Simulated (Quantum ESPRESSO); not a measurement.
**Collinear magnetic orders of BaMn2As2 with Quantum ESPRESSO**

Does BaMn2As2 prefer parallel or opposed moments?

Program: Quantum ESPRESSO 7.5. Level of theory: PBEsol; plane waves with GBRV 1.5 PBEsol potentials, no spin-orbit coupling. Results are calculated unless marked as measured.

The experiments to compare with:

“Large resistivity change and phase transition in LiMnAs” (2013, arxiv:1307.6404) quotes from earlier work for BaMn2As2 (literature value, 10 K): moment (local moment per Mn) 3.88 μB [literature value quoted in the paper's theory part].

This is a report of a sequence of runs, with most program output left out.

**1. Starting point**

It takes space group I4/mmm (No. 139, tetragonal). Conventional cell: a = 4.264 Å, b = 4.264 Å, c = 13.381 Å, α = 90.00°, β = 90.00°, γ = 90.00°. Ba has 8 As at 3.54 Å nearest. Nearest to Mn lie 4 As at 2.61 Å. As has 4 Mn at 2.61 Å and 4 Ba at 3.54 Å nearest. Farther neighbours are not listed.

Structure file:

```cif
data_structure
_symmetry_space_group_name_H-M 'P 1'
_symmetry_Int_Tables_number 1
_cell_length_a 7.3384
_cell_length_b 7.3384
_cell_length_c 7.3384
_cell_angle_alpha 146.224
_cell_angle_beta 146.224
_cell_angle_gamma 48.515
_cell_volume 121.63
loop_
_atom_site_label
_atom_site_type_symbol
_atom_site_fract_x
_atom_site_fract_y
_atom_site_fract_z
_atom_site_occupancy
Ba1 Ba 0.00000 0.00000 0.00000 1
Mn2 Mn 0.75000 0.25000 0.50000 1
Mn3 Mn 0.25000 0.75000 0.50000 1
As4 As 0.63808 0.63808 0.00000 1
As5 As 0.36192 0.36192 0.00000 1
```

The cell comes from Materials Project 2023-11-01, a database of computed structures, and need not be the stable phase.

**2. Start 1: ferro ++**

The signs are those of the starting moments on the seeded atoms, the atoms that are given a moment.

Contents of pw.in:

```
&CONTROL
  calculation = 'scf'
  prefix = 'pwscf'
  outdir = './tmp'
  pseudo_dir = './pseudo'
  disk_io = 'nowf'
/
&SYSTEM
  ibrav = 0
  celldm(1) = 8
  nat = 5
  ntyp = 3
  ecutwfc = 40
  ecutrho = 280
  nbnd = 38
  occupations = 'smearing'
  smearing = 'fd'
  degauss = 0.00367493
  nspin = 2
  starting_magnetization(1) = 0
  starting_magnetization(2) = 0.2333
  starting_magnetization(3) = 0
/
&ELECTRONS
  conv_thr = 1d-08
  electron_maxstep = 150
  mixing_beta = 0.3
/
ATOMIC_SPECIES
Ba    137.3270 ba_pbesol_v1.uspp.F.UPF
Mn     54.9380 mn_pbesol_v1.5.uspp.F.UPF
As     74.9216 as_pbesol_v1.uspp.F.UPF
CELL_PARAMETERS alat
  -0.5035741596993    0.5035741596993    1.5803981602362
   0.5035741596993   -0.5035741596993    1.5803981602362
   0.5035741596993    0.5035741596993   -1.5803981602362
ATOMIC_POSITIONS crystal
Ba      0.0000000000    0.0000000000    0.0000000000
Mn      0.7500000000    0.2500000000    0.5000000000
Mn      0.2500000000    0.7500000000    0.5000000000
As      0.6380767200    0.6380767200    0.0000000000
As      0.3619232800    0.3619232800    0.0000000000
K_POINTS automatic
12 12 12 0 0 0
```

Started as:

```bash
> OMP_NUM_THREADS=1 mpirun -n 4 pw.x -nk 4 -in pw.in > pw.out
```

Run time: 11 min. Hardware: 4 MPI ranks of Intel Xeon at 2.70GHz, shared host; peak memory 1.6 GiB; 46 min of CPU time.

Spin moment in the atom's sphere by atom:

| atom | spin moment in the atom's sphere (μB) |
| --- | --- |
| Ba1 | 0.05 |
| Mn2 | 3.63 |
| Mn3 | 3.63 |
| As4 | -0.06 |
| As5 | -0.06 |

Numbers from this step:

```yaml
smearing_term_ts: 0.03749 eV
magnetization: 7.862 μB
absolute_magnetization: 8.239 μB
final_state: ferromagnetic
```

**3. Start 2: antiferro +−**

pw.in, as its differences from that of step 2:

```diff
@@ -11,6 +11,6 @@
   nat = 5
-  ntyp = 3
+  ntyp = 4
   ecutwfc = 40
   ecutrho = 280
-  nbnd = 38
+  nbnd = 34
   occupations = 'smearing'
@@ -21,3 +21,4 @@
   starting_magnetization(2) = 0.2333
-  starting_magnetization(3) = 0
+  starting_magnetization(3) = -0.2333
+  starting_magnetization(4) = 0
 /
@@ -30,3 +31,4 @@
 Ba    137.3270 ba_pbesol_v1.uspp.F.UPF
-Mn     54.9380 mn_pbesol_v1.5.uspp.F.UPF
+Mn1    54.9380 mn_pbesol_v1.5.uspp.F.UPF
+Mn2    54.9380 mn_pbesol_v1.5.uspp.F.UPF
 As     74.9216 as_pbesol_v1.uspp.F.UPF
@@ -38,4 +40,4 @@
 Ba      0.0000000000    0.0000000000    0.0000000000
-Mn      0.7500000000    0.2500000000    0.5000000000
-Mn      0.2500000000    0.7500000000    0.5000000000
+Mn1     0.7500000000    0.2500000000    0.5000000000
+Mn2     0.2500000000    0.7500000000    0.5000000000
 As      0.6380767200    0.6380767200    0.0000000000
```

It took 11 min on 4 MPI ranks; peak memory 1.5 GiB; 42 min of CPU time.

Spin moment in the atom's sphere by atom:

| atom | spin moment in the atom's sphere (μB) |
| --- | --- |
| Ba1 | 0.00 |
| Mn2 | 3.70 |
| Mn3 | -3.70 |
| As4 | 0.00 |
| As5 | 0.00 |

This step gave:

* smearing term TS: 9.48e-4 eV
* magnetization: 0 μB
* absolute magnetization: 8.263 μB
* final state: antiferromagnetic

**4. The states side by side**

An order is kept where moments of 0.15 μB or more survive with the typed signs; meshes match where a doubled cell samples the same k points as the first cell.

Orders:

| start | final state | typed order kept | energy over the lowest (meV a seeded atom) | largest site moment (μB) | net moment (μB a cell of the first run) | mesh matched | CPU time (s) |
| --- | --- | --- | --- | --- | --- | --- | --- |
| ferro ++ | ferromagnetic | yes | 373.9 | 3.633 | 7.862 | yes | 2754 |
| antiferro +- | antiferromagnetic | yes | 0 | 3.699 | 0 | yes | 2541 |

**5. Summary of results**

| Quantity | Value |
| --- | --- |
| lowest state found | antiferromagnetic (from antiferro +-) |
| largest site moment | 3.70 μB |
| next state with moments | ferromagnetic, 374 meV a seeded atom higher |

**Reading.** Only these 2 starts were compared; other wavevectors, canted and longer-period orders were not. A computed site moment is spin alone and hangs on the region that is counted: the program's spheres do not touch and miss the tail of the moment. Measured moments hold any orbital part as well, and belong to the order of the sample, which need not be the order of this run.

Computed beside measured:

| quantity | measured | in the sphere |
| --- | --- | --- |
| moment (Mn) (μB) | 3.88 | 3.70 (-4.7 %) |

Measured values from arxiv:1307.6404 (2013).

Verdict: The moment is off by -4.7 %. No cell relaxation is part of this session.

[Logs and program files are shortened in this print: banners, set-up blocks, solver, clock and traceback lines can be left out without a mark of their own.]

[Logs are printed without paths, hosts, clocks, repeated set-up lines and the standing remarks that a program may print on its own settings, such as how far it seeks lower states.]

[Hosts, paths, dates, database ids (printed as entryN), source tags and the programs' standing remarks are cut or masked in the printed files.]

[Where a cell is said to come from a database of computed structures, the database is the Materials Project.]
